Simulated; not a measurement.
## Collinear magnetic orders of hypothetical GdBi2Ru2

Does hypothetical GdBi2Ru2 prefer parallel or opposed moments?

Method: PBE with U = 6 eV on Gd f; plane-wave spin-polarised DFT, collinear, default PAW files, relaxation of atoms and cell.

**1. Starting point**

It takes space group I4/mmm (No. 139, tetragonal). Conventional cell: a = 4.219 Å, b = 4.219 Å, c = 10.177 Å, α = 90.00°, β = 90.00°, γ = 90.00°. Gd has 8 Bi at 3.26 Å and 8 Ru at 3.31 Å nearest. Nearest to Bi lie 4 Ru at 2.45 Å and 1 Bi at 2.61 Å and 4 Gd at 3.26 Å. Ru has 4 Bi at 2.45 Å and 4 Ru at 2.98 Å and 4 Gd at 3.31 Å nearest. invented: CeP2Ru2 (I4/mmm) with Gd for Ce, Bi for P. Farther neighbours are not listed.

Structure file:

```cif
data_structure
_symmetry_space_group_name_H-M 'P 1'
_symmetry_Int_Tables_number 1
_cell_length_a 5.8987
_cell_length_b 5.8987
_cell_length_c 5.8987
_cell_angle_alpha 138.088
_cell_angle_beta 138.088
_cell_angle_gamma 60.768
_cell_volume 90.59
loop_
_atom_site_label
_atom_site_type_symbol
_atom_site_fract_x
_atom_site_fract_y
_atom_site_fract_z
_atom_site_occupancy
Gd1 Gd 0.00000 0.00000 0.00000 1
Bi2 Bi 0.37153 0.37153 0.00000 1
Bi3 Bi 0.62847 0.62847 0.00000 1
Ru4 Ru 0.75000 0.25000 0.50000 1
Ru5 Ru 0.25000 0.75000 0.50000 1
```

**2. Coarse relaxation**

Cell and atoms are relaxed together, until forces and stress fall under their thresholds.

File input.yaml:

```yaml
crystal:
  lattice:
    - [-2.10965, 2.10965, 5.088538]
    - [2.10965, -2.10965, 5.088538]
    - [2.10965, 2.10965, -5.088538]
  atoms:
    - { symbol: Gd, position: [0.0, 0.0, 0.0], spin: 7.0 }
    - { symbol: Bi, position: [0.37153465, 0.37153465, 0.0] }
    - { symbol: Bi, position: [0.62846535, 0.62846535, 0.0] }
    - { symbol: Ru, position: [0.75, 0.25, 0.5] }
    - { symbol: Ru, position: [0.25, 0.75, 0.5] }
magnetization:
  spin_polarized: true
kpoints:
  mp_grid: { grid: [8, 8, 8] }
hamiltonian:
  xc: pbe
  hubbard: { sites: [{ species: Gd, l: f, u_eff: 6.0 }] }
scf:
  occupations: { method: fermi_dirac, width: 0.05 }
  lower_state_search: "off"
relax:
  adjacent_minimum: "off"
  f_tol: 0.05
  max_steps: 40
  cell: { stress_tol: 0.5 }
```

Launch:

```sh
> dft run input.yaml --threads 2 --pin off --max-ram 5120MiB --backend cpu --events-out ev --progress --plain --runs-dir out
```

Numbers of over 12 decimals in the logs are rounded to 6 here.

Log:

```text
Gd: projections on atomic orbitals take those of the free atom [Kr 4d10] 4f7 5s2 5p6 5d1 6s2, of charge +0.00 (hamiltonian.pseudopotentials.projection_atoms); the dataset's partial waves leave at most 2.5e-4 of an orbital's norm unspanned inside its sphere
Bi: projections on atomic orbitals take those of the free atom [Xe 4f14] 5d10 6s2 6p3, of charge +0.00 (hamiltonian.pseudopotentials.projection_atoms); the dataset's partial waves leave at most 4.7e-5 of an orbital's norm unspanned inside its sphere
Ru: projections on atomic orbitals take those of the free atom [Ar 3d10] 4s2 4p6 4d7 5s1, of charge +0.00 (hamiltonian.pseudopotentials.projection_atoms); the dataset's partial waves leave at most 8.1e-6 of an orbital's norm unspanned inside its sphere
Engine: dft, aarch64-unknown-linux-gnu
Pseudopotentials: kind: paw
Pseudopotential: Gd, paw, valence charge 18, recommended cutoff 420 eV (normal), Gd.paw
Pseudopotential: Bi, paw, valence charge 15, recommended cutoff 420 eV (normal), Bi.paw
Pseudopotential: Ru, paw, valence charge 16, recommended cutoff 420 eV (normal), Ru.paw
Functional definition: PBE
  parameter kappa = 0.804
  parameter beta = 0.066725
  exchange = pbe_x(kappa = kappa, mu = beta*pi^2/3)
  correlation = pbe_c(beta = beta)
Crystal: 5 atoms, lattice volume = 90.589 Å³
Basis set: ecut = 420 eV, 1733 PW (Γ), exchange–correlation on 80×80×80 points (8 copies of the dense FFT grid, shifted against one another)
Bands: 53, of which v1, the nominal top of the filled ones, is band 40 counted from 1 (39 counted from 0)
Symmetry: 16 space group operations
Space group: I4/mmm (ITA 139), of the structure as read, at distance tolerance 4.5e-5 Å
Magnetic group: BNS 139.531 (UNI 1191), of the structure as read, at distance tolerance 4.5e-5 Å
k-points: 59 of 512
Non-local potential: Gd, projectors of the file, l = 0: 3, l = 1: 2, l = 2: 2, l = 3: 3
Non-local potential: Bi, projectors of the file, l = 0: 2, l = 1: 2, l = 2: 2, l = 3: 2
Non-local potential: Ru, projectors of the file, l = 0: 3, l = 1: 2, l = 2: 2, l = 3: 1
PAW form: soft (Blöchl's): semilocal exchange-correlation on the pseudo side does not see the compensation charge
PAW one-centre angular grid: Gd, 590 points (default); XC on 64 Gauss nodes
PAW one-centre angular grid: Bi, 590 points (default); XC on 64 Gauss nodes
PAW one-centre angular grid: Ru, 590 points (default); XC on 64 Gauss nodes
Initial density: superposition of atomic densities (chi_scale 0.1, normalization cell, long waves kept (reshape's long-wave potential 0.00 eV rms))
Starting moments: Σ|m| = 7 μB on 1 of 5 sites
Initial wavefunctions: pseudopotential atomic-orbital guess
Functional: x = pbe(κ = 0.804, μ = 0.219515), c = pbe(β = 0.066725)
SCF iter   1: F=—  HF=-45877.858861 eV  |F-HF|=—  |Δ(HF+E_count)|=         —  Δρ=1.65e-1 (↑1.58e-1 ↓1.65e-1)  dr2=1.39e1  dr2_m=1.99e1  M=7.504 μB ∫|m|=7.739 μB  β_m=1.00  ethr=3.10e-3  ⟨swp⟩=6.7  Hψ=22542  notcnv=0  defer=4
preconditioner: auto → Kerker (q_TF=auto, 2.672 Å⁻¹)  [metal: Δε(μ)=0.002 eV  Ē_g=14.866 eV  σ=0.050 eV  W_gap=0.01  n_scr=32 (ndim 8)  ℏωp=30.7 eV  f_vac=0.000  D(μ)=3.49/eV (n_scr^D=32)]
spin=Collinear: Kerker preconditioning applied to the charge; magnetization (m = ρ↑ − ρ↓) channel mixes plain (no charge-response kernel on spin).
SCF iter   2: F=—  HF=-45872.723306 eV  |F-HF|=—  |Δ(HF+E_count)|=    5.14e0  Δρ=3.57e-2 (↑2.32e-2 ↓3.57e-2)  dr2=2.40e0  dr2_m=2.59e-1  M=7.313 μB ∫|m|=7.502 μB  β_m=1.00  ethr=3.10e-3  ⟨swp⟩=2.7  Hψ=12860  notcnv=0  defer=272
SCF iter   3: F=—  HF=-45875.105401 eV  |F-HF|=—  |Δ(HF+E_count)|=    2.38e0  Δρ=1.23e-2 (↑1.16e-2 ↓1.23e-2)  dr2=6.22e-1  dr2_m=2.47e-3  M=7.237 μB ∫|m|=7.372 μB  β_m=0.30  ethr=2.99e-3  ⟨swp⟩=2.0  Hψ=10173  notcnv=0  defer=279
[...]
relax step   2: F+E_penalty+E_count = -45881.29250075 eV  Δ(F+E_penalty+E_count) = -2.565e0 eV  max|allowed force component| = 2.405e-1 eV/Å  Δτ_max = 0.0128 Å  P = +19.336 GPa  Ω = 102.615 Å³  energy of the carried Pulay correction = -6.521e-3 eV  (8 SCF iters, dr2 threshold 5.00e-7 eV, accepted)
[...]
relax step   4: F+E_penalty+E_count = -45882.11267165 eV  Δ(F+E_penalty+E_count) = -7.872e-2 eV  max|allowed force component| = 1.888e-1 eV/Å  Δτ_max = 0.0116 Å  P = +0.524 GPa  Ω = 116.462 Å³  energy of the carried Pulay correction = -1.310e-2 eV  (8 SCF iters, dr2 threshold 5.00e-7 eV, accepted)
[...]
relax step   6: F+E_penalty+E_count = -45882.15751420 eV  Δ(F+E_penalty+E_count) = -4.107e-2 eV  max|allowed force component| = 1.167e-3 eV/Å  Δτ_max = 0.0000 Å  P = +0.702 GPa  Ω = 117.180 Å³  stress off target by 1.21e0 GPa  SCF on the basis re-selected at this cell (its energy is not comparable with the rows above)  (8 SCF iters)
[...]
relax step   8: F+E_penalty+E_count = -45882.16086474 eV  Δ(F+E_penalty+E_count) = -2.248e-4 eV  max|allowed force component| = 1.045e-2 eV/Å  Δτ_max = 0.0000 Å  P = +0.091 GPa  Ω = 117.905 Å³  stress off target by 3.19e-1 GPa  SCF on the basis re-selected at this cell (its energy is not comparable with the rows above)  (4 SCF iters)
basis re-selected at this cell: Δ(F+E_penalty+E_count) = -2.248e-4 eV, ΔP = -0.004 GPa vs the last step (what re-selecting the basis moved, of the pressure what is left beyond the Pulay correction that the steps carried, after the strain that the cell walked since its last selection, with what the two solves' SCF thresholds leave and, on support functions, any second-order correction that the steps lacked; it is no m [...]
SCF converged after 4 iterations
Magnetization: 7.2420 μB (43.6210 up, 36.3790 down)
Absolute magnetization: 7.4162 μB (∫|ρ↑−ρ↓|, with the PAW one-centre terms)
Spin contamination: 0.0484 ħ² per cell (⟨S²⟩ above its minimum at these occupations)
Per-site moments (μB) at R_I (Å): [(7.194632, 1.458802), (-0.00961582, 1.093155), (-0.00961582, 1.093155), (-0.019026, 1.093155), (-0.019026, 1.093155)]
Free energy (F): -45882.160865 eV
Harris-Foulkes:  -45882.160865 eV  (|F-HF|=1.87e-8)
Internal energy: -45882.137336 eV  (E = F + TS)
E sigma→0 (E₀):  -45882.149100 eV
Entropy (-TS):   -0.023529 eV (-4.706 meV/atom)
Fermi energy:    15.286654 eV
--- Per-component energies (eV) ---
  E_band       = -432.403347
  E_kinetic    = 2044.834965
  E_local      = -8451.316776  (includes V_loc(G=0)·N_el)
  E_nonlocal   = 2101.398811
  E_hartree    = 3019.290172
  E_xc         = -914.410695
  E_vxc        = -1017.258750  (∫ρ·V_xc dr)
  E_hubbard    = 0.064163  (on-site DFT+U / exact-exchange correction)
  E_vhub       = -20.924611  (the Hubbard potential's part of the band-sum identity)
  E_paw        = -34704.095457  (= ΣΔE_a)
  E_vpaw       = -1127.716372  (= ΣTr[D̂ρ^β])
  E_aug_tail   = -0.001273  (compensation charges beyond the density's cutoff)
  E_ewald      = -8977.901244
  E_smearing   = -0.023529  (= −TS)
  E_closure    = 0.000000  (closes the sum)
  Σ components = -45882.160865   (vs F -45882.160865, Δ=0.00e0)
--- Forces (eV/Å), atoms counted from 1 ---
  atom   1  Gd     0.00000000    -0.00000000     0.00000000
  atom   2  Bi     0.00000000    -0.00000000     0.01045387
  atom   3  Bi    -0.00000000    -0.00000000    -0.01045387
  atom   4  Ru     0.00000000     0.00000000     0.00000000
  atom   5  Ru    -0.00000000    -0.00000000    -0.00000000
  max |Σ_I F_I| component: 8.67e-18 eV/Å
--- Stress (GPa, compression-positive) ---
       -0.023044       0.000000       0.000000
        0.000000      -0.023044      -0.000000
        0.000000       0.000000       0.319376
  P = ⅓ Tr σ = 0.0911 GPa (0.911 kbar)
Occupation matrices written to <dir>
--- Relaxed structure (6 steps of the walk, 6 accepted, 2 SCFs on fresh bases) ---
  F+E_penalty+E_count = -45882.16086474 eV   max|allowed force component| = 1.045e-2 eV/Å   (the final SCF, on the basis selected at the relaxed cell)
  cell:  # Å, volume = 117.9049 Å³
    - [-2.265799, 2.265799, 5.741548]
    - [2.265799, -2.265799, 5.741548]
    - [2.265799, 2.265799, -5.741548]
  atoms:
    - { symbol: Gd, position: [-1.2784051204713472e-19, -1.2784051204713457e-19, 0] }
    - { symbol: Bi, position: [0.369691, 0.369691, 0] }
    - { symbol: Bi, position: [0.630309, 0.630309, 0] }
    - { symbol: Ru, position: [0.75, 0.250000, 0.5] }
    - { symbol: Ru, position: [0.250000, 0.75, 0.5] }
```

Run time: 2.3 min. Hardware: 2 threads of Arm Neoverse V2, shared host; peak memory 1.1 GiB; 4.4 min of CPU time.

Relaxation path:

```
step  energy less that of the first step (eV)  largest force component (eV/Å)  pressure (GPa)  volume (Å³)
   1                                   0.0000                          1.6182           51.34        90.59
   2                                  -2.5646                          0.2405           19.34       102.61
   3                                  -3.3060                          0.4048            5.50       112.34
   4                                  -3.3847                          0.1888            0.52       116.46
   5                                  -3.3885                          0.0078            0.00       117.18
  6*                                  -3.4296                          0.0012            0.70       117.18
   7                                  -3.4327                          0.0105            0.10       117.90
  8*                                  -3.4329                          0.0105            0.09       117.90
```

Relaxation steps marked * repeat the geometry before them on a plane-wave basis chosen anew for their cell, so energy and pressure can jump there.

The run keeps the 16 symmetry operations that it works with, so distortions that break them were not tested.

```
     cell as run  before   after   change
           a (Å)   5.899   6.575  +11.5 %
           b (Å)   5.899   6.575  +11.5 %
           c (Å)   5.899   6.575  +11.5 %
           α (°)  138.09  139.69   +1.2 %
           β (°)  138.09  139.69   +1.2 %
           γ (°)   60.77   58.33   -4.0 %
volume (Å³/atom)   18.12   23.58  +30.2 %
```

The atoms that moved most (Å, as changes of fractional coordinates times the final cell):

```
atom     dx     dy      dz  length
 Bi3  0.000  0.000   0.021   0.021
 Bi2  0.000  0.000  -0.021   0.021
```

The relaxed structure:

```xyz
5
Lattice="-2.2658 2.2658 5.7415 2.2658 -2.2658 5.7415 2.2658 2.2658 -5.7415" Properties=species:S:1:pos:R:3 pbc="T T T"
Gd    0.0000    0.0000    0.0000
Bi    0.0000    0.0000    4.2452
Bi    0.0000    0.0000    7.2379
Ru    0.0000    2.2658    2.8708
Ru    2.2658    0.0000    2.8708
```

The relaxation ends with a largest force component of 0.010 eV/Å and a pressure of 0.09 GPa.

**3. Relaxing the structure**

This relaxation starts from the cell in which the run before ended, with a plane-wave basis chosen for that cell.

input.yaml, the sections that differ from step 2:

```yaml
crystal:
  lattice:
    - [-2.26579921, 2.26579921, 5.7415484]
    - [2.26579921, -2.26579921, 5.7415484]
    - [2.26579921, 2.26579921, -5.7415484]
  atoms:
    - { symbol: Gd, position: [0.0, 0.0, 0.0], spin: 7.0 }
    - { symbol: Bi, position: [0.36969096, 0.36969096, 0.0] }
    - { symbol: Bi, position: [0.63030904, 0.63030904, 0.0] }
    - { symbol: Ru, position: [0.75, 0.25, 0.5] }
    - { symbol: Ru, position: [0.25, 0.75, 0.5] }
kpoints:
  mp_grid: { grid: [10, 10, 10] }
relax:
  adjacent_minimum: "off"
  f_tol: 0.01
  max_steps: 60
  cell: {}
# magnetization, hamiltonian, scf: as in step 2
```

Log:

```text
basis.fft_grid_basis auto: the FFT boxes are laid along the combinations [[1, 0, 1], [0, 1, 1], [0, 0, 1]] of the cell's own vectors, 4.532, 4.532 and 6.575 Å long. The dense box has 32×32×45 points. Along the cell's own vectors, as sized, it would have 45×45×45, 1.98 times as many. Of the 16 symmetry operations that the crystal satisfies within crystal.symmetry.tolerance (time reversal apart; of a slab, those that k [...]
[...]
Crystal: 5 atoms, lattice volume = 117.905 Å³
Basis set: ecut = 420 eV, 2307 PW (Γ), FFT grids on a1+a3, a2+a3, a3, exchange–correlation on 64×64×90 points (8 copies of the dense FFT grid, shifted against one another)
Bands: 53, of which v1, the nominal top of the filled ones, is band 40 counted from 1 (39 counted from 0)
Symmetry: 16 space group operations
[...]
k-points: 102 of 1000
[...]
Starting moments: Σ|m| = 7 μB on 1 of 5 sites
[...]
SCF iter   1: F=—  HF=-45882.119610 eV  |F-HF|=—  |Δ(HF+E_count)|=         —  Δρ=1.50e-1 (↑1.50e-1 ↓1.09e-1)  dr2=1.24e2  dr2_m=3.42e0  M=5.159 μB ∫|m|=5.638 μB  β_m=0.30  ethr=3.10e-3  ⟨swp⟩=6.4  Hψ=36293  notcnv=0  defer=2
[...]
SCF iter  18: F=-45882.161340 eV  HF=-45882.161340 eV  |F-HF|=1.03e-8  |Δ(HF+E_count)|=   9.92e-9  Δρ=1.30e-6 (↑1.10e-6 ↓1.30e-6)  dr2=1.43e-8  dr2_m=1.96e-10  M=7.252 μB ∫|m|=7.416 μB  ethr=1.25e-10  ⟨swp⟩=4.0  Hψ=32654  notcnv=0
SCF 1 converged in 18 iterations: F = -45882.161340 eV  dr2 = 1.43e-8
[...]
relax step   1: F+E_penalty+E_count = -45882.16134030 eV  Δ(F+E_penalty+E_count) = +0.000e0 eV  max|allowed force component| = 3.648e-3 eV/Å  Δτ_max = 0.0000 Å  P = +0.095 GPa  Ω = 117.905 Å³  (18 SCF iters, dr2 threshold 1.00e-7 eV, accepted)
[...]
relax step   2: F+E_penalty+E_count = -45882.16168510 eV  Δ(F+E_penalty+E_count) = -3.448e-4 eV  max|allowed force component| = 4.504e-2 eV/Å  Δτ_max = 0.0009 Å  P = -0.072 GPa  Ω = 118.150 Å³  energy of the carried Pulay correction = -7.117e-5 eV  (6 SCF iters, dr2 threshold 2.82e-7 eV, accepted)
[...]
relax step   4: F+E_penalty+E_count = -45882.16189361 eV  Δ(F+E_penalty+E_count) = -2.085e-4 eV  max|allowed force component| = 1.455e-3 eV/Å  Δτ_max = 0.0028 Å  P = -0.015 GPa  Ω = 118.008 Å³  energy of the carried Pulay correction = -2.239e-5 eV  (9 SCF iters, accepted)
[...]
relax step   5: F+E_penalty+E_count = -45882.16191936 eV  Δ(F+E_penalty+E_count) = -2.575e-5 eV  max|allowed force component| = 1.436e-3 eV/Å  Δτ_max = 0.0000 Å  P = -0.016 GPa  Ω = 118.008 Å³  stress off target by 1.75e-2 GPa  SCF on the basis re-selected at this cell (its energy is not comparable with the rows above)  (5 SCF iters)
[...]
SCF converged after 5 iterations
Magnetization: 7.2524 μB (43.6262 up, 36.3738 down)
Absolute magnetization: 7.4184 μB (∫|ρ↑−ρ↓|, with the PAW one-centre terms)
[...]
Per-site moments (μB) at R_I (Å): [(7.197250, 1.457512), (-0.00980481, 1.093479), (-0.00980481, 1.093479), (-0.016660, 1.093479), (-0.016660, 1.093479)]
Free energy (F): -45882.161919 eV
[...]
Internal energy: -45882.138751 eV  (E = F + TS)
E sigma→0 (E₀):  -45882.150335 eV
Entropy (-TS):   -0.023169 eV (-4.634 meV/atom)
Fermi energy:    15.264415 eV
[...]
--- Forces (eV/Å), atoms counted from 1 ---
  atom   1  Gd     0.00000000     0.00000000    -0.00000000
  atom   2  Bi     0.00000000    -0.00000000    -0.00143602
  atom   3  Bi     0.00000000    -0.00000000     0.00143602
  atom   4  Ru     0.00000000    -0.00000000     0.00000000
  atom   5  Ru     0.00000000     0.00000000     0.00000000
  max |Σ_I F_I| component: 2.60e-17 eV/Å
--- Stress (GPa, compression-positive) ---
       -0.017476       0.000000       0.000000
        0.000000      -0.017476      -0.000000
        0.000000      -0.000000      -0.011671
  P = ⅓ Tr σ = -0.0155 GPa (-0.155 kbar)
Occupation matrices written to <dir>
--- Relaxed structure (4 steps of the walk, 3 accepted, 1 SCFs on fresh bases) ---
[...]
cell:  # Å, volume = 118.0078 Å³
    - [-2.261852, 2.261852, 5.766635]
    - [2.261852, -2.261852, 5.766635]
    - [2.261852, 2.261852, -5.766635]
  atoms:
    - { symbol: Gd, position: [0, 0, 0] }
    - { symbol: Bi, position: [0.369863, 0.369863, 0] }
    - { symbol: Bi, position: [0.630137, 0.630137, 0] }
    - { symbol: Ru, position: [0.75, 0.25, 0.5] }
    - { symbol: Ru, position: [0.25, 0.75, 0.5] }
```

Elapsed: 2.8 min, on 2 threads; peak memory 1.4 GiB; 5.5 min of CPU time.

Relaxation path:

```
step  energy less that of the first step (eV)  largest force component (eV/Å)  pressure (GPa)  volume (Å³)
   1                                   0.0000                          0.0036            0.10       117.90
   2                                  -0.0003                          0.0450           -0.07       118.15
   3                                  -0.0002                          0.0827           -0.06       117.94
   4                                  -0.0006                          0.0015           -0.02       118.01
  5*                                  -0.0006                          0.0014           -0.02       118.01
```

Relaxation steps marked * repeat the geometry before them on a plane-wave basis chosen anew for their cell, so energy and pressure can jump there. Relaxation step 3 was tried and not accepted.

Forces are held to the 16 operations that the run works with; a distortion that breaks them can't arise in this run.

```
conventional cell, symmetrised  before   after  change
                         a (Å)   4.532   4.524  -0.2 %
                         b (Å)   4.532   4.524  -0.2 %
                         c (Å)  11.483  11.533  +0.4 %
              volume (Å³/atom)   23.58   23.60  +0.1 %
```

**4. Run 1 (ferro +)**

The density is converged from the given moments; the state reached depends on that start.

All moments start parallel, the simplest order.

input.yaml, the sections that differ from step 3:

```yaml
crystal:
  lattice:
    - [-2.26185182, 2.26185182, 5.76663507]
    - [2.26185182, -2.26185182, 5.76663507]
    - [2.26185182, 2.26185182, -5.76663507]
  atoms:
    - { symbol: Gd, position: [0.0, 0.0, 0.0], spin: 7.0 }
    - { symbol: Bi, position: [0.3698634, 0.3698634, 0.0] }
    - { symbol: Bi, position: [0.6301366, 0.6301366, 0.0] }
    - { symbol: Ru, position: [0.75, 0.25, 0.5] }
    - { symbol: Ru, position: [0.25, 0.75, 0.5] }
checkpoint:
  write: ground.run
  compress: false
  write_wavefunctions: false
  write_every: 100000
# magnetization, kpoints, hamiltonian, scf: as in step 3
# relax: removed
```

Log:

```text
[...]
Crystal: 5 atoms, lattice volume = 118.008 Å³
Basis set: ecut = 420 eV, 2307 PW (Γ), FFT grids on a1+a3, a2+a3, a3
Bands: 53, of which v1, the nominal top of the filled ones, is band 40 counted from 1 (39 counted from 0)
Symmetry: 16 space group operations
[...]
k-points: 102 of 1000
[...]
Starting moments: Σ|m| = 7 μB on 1 of 5 sites
[...]
SCF iter   1: F=—  HF=-45882.174833 eV  |F-HF|=—  |Δ(HF+E_count)|=         —  Δρ=1.51e-1 (↑1.51e-1 ↓1.15e-1)  dr2=1.32e2  dr2_m=3.15e0  M=5.066 μB ∫|m|=5.537 μB  β_m=0.30  ethr=3.10e-3  ⟨swp⟩=6.4  Hψ=36263  notcnv=0  defer=1
[...]
SCF iter  16: F=-45882.161911 eV  HF=-45882.161911 eV  |F-HF|=9.13e-9  |Δ(HF+E_count)|=   5.64e-8  Δρ=1.79e-6 (↑1.38e-6 ↓1.79e-6)  dr2=2.20e-8  dr2_m=4.06e-10  M=7.252 μB ∫|m|=7.418 μB  ethr=1.25e-10  ⟨swp⟩=9.8  Hψ=44302  notcnv=0
SCF 1 converged in 16 iterations: F = -45882.161911 eV  dr2 = 2.20e-8
[...]
SCF converged after 16 iterations
Magnetization: 7.2525 μB (43.6262 up, 36.3738 down)
Absolute magnetization: 7.4184 μB (∫|ρ↑−ρ↓|, with the PAW one-centre terms)
[...]
Per-site moments (μB) at R_I (Å): [(7.197264, 1.457512), (-0.00980587, 1.093479), (-0.00980587, 1.093479), (-0.016657, 1.093479), (-0.016657, 1.093479)]
Free energy (F): -45882.161911 eV
[...]
Internal energy: -45882.138742 eV  (E = F + TS)
E sigma→0 (E₀):  -45882.150326 eV
Entropy (-TS):   -0.023169 eV (-4.634 meV/atom)
Fermi energy:    15.264414 eV
[...]
Occupation matrices written to <dir>
```

It took 55 s on 2 threads; peak memory 1.2 GiB.

Site moment by atom:

```
atom  site moment (μB)
 Gd1              7.20
 Bi2             -0.01
 Bi3             -0.01
 Ru4             -0.02
 Ru5             -0.02
```

The run ends ferromagnetic, with moments up to 7.20 μB.

[end of part 1 of 2]

[Logs and program files are shortened in this print: banners, set-up blocks, solver, clock and traceback lines can be left out without a mark of their own.]

[Logs are printed without paths, hosts, clocks, repeated set-up lines and the standing remarks that a program may print on its own settings, such as how far it seeks lower states.]

[Hosts, paths, dates, database ids (printed as entryN), source tags and the programs' standing remarks are cut or masked in the printed files.]

[Where a cell is said to come from a database of computed structures, the database is the Materials Project.]
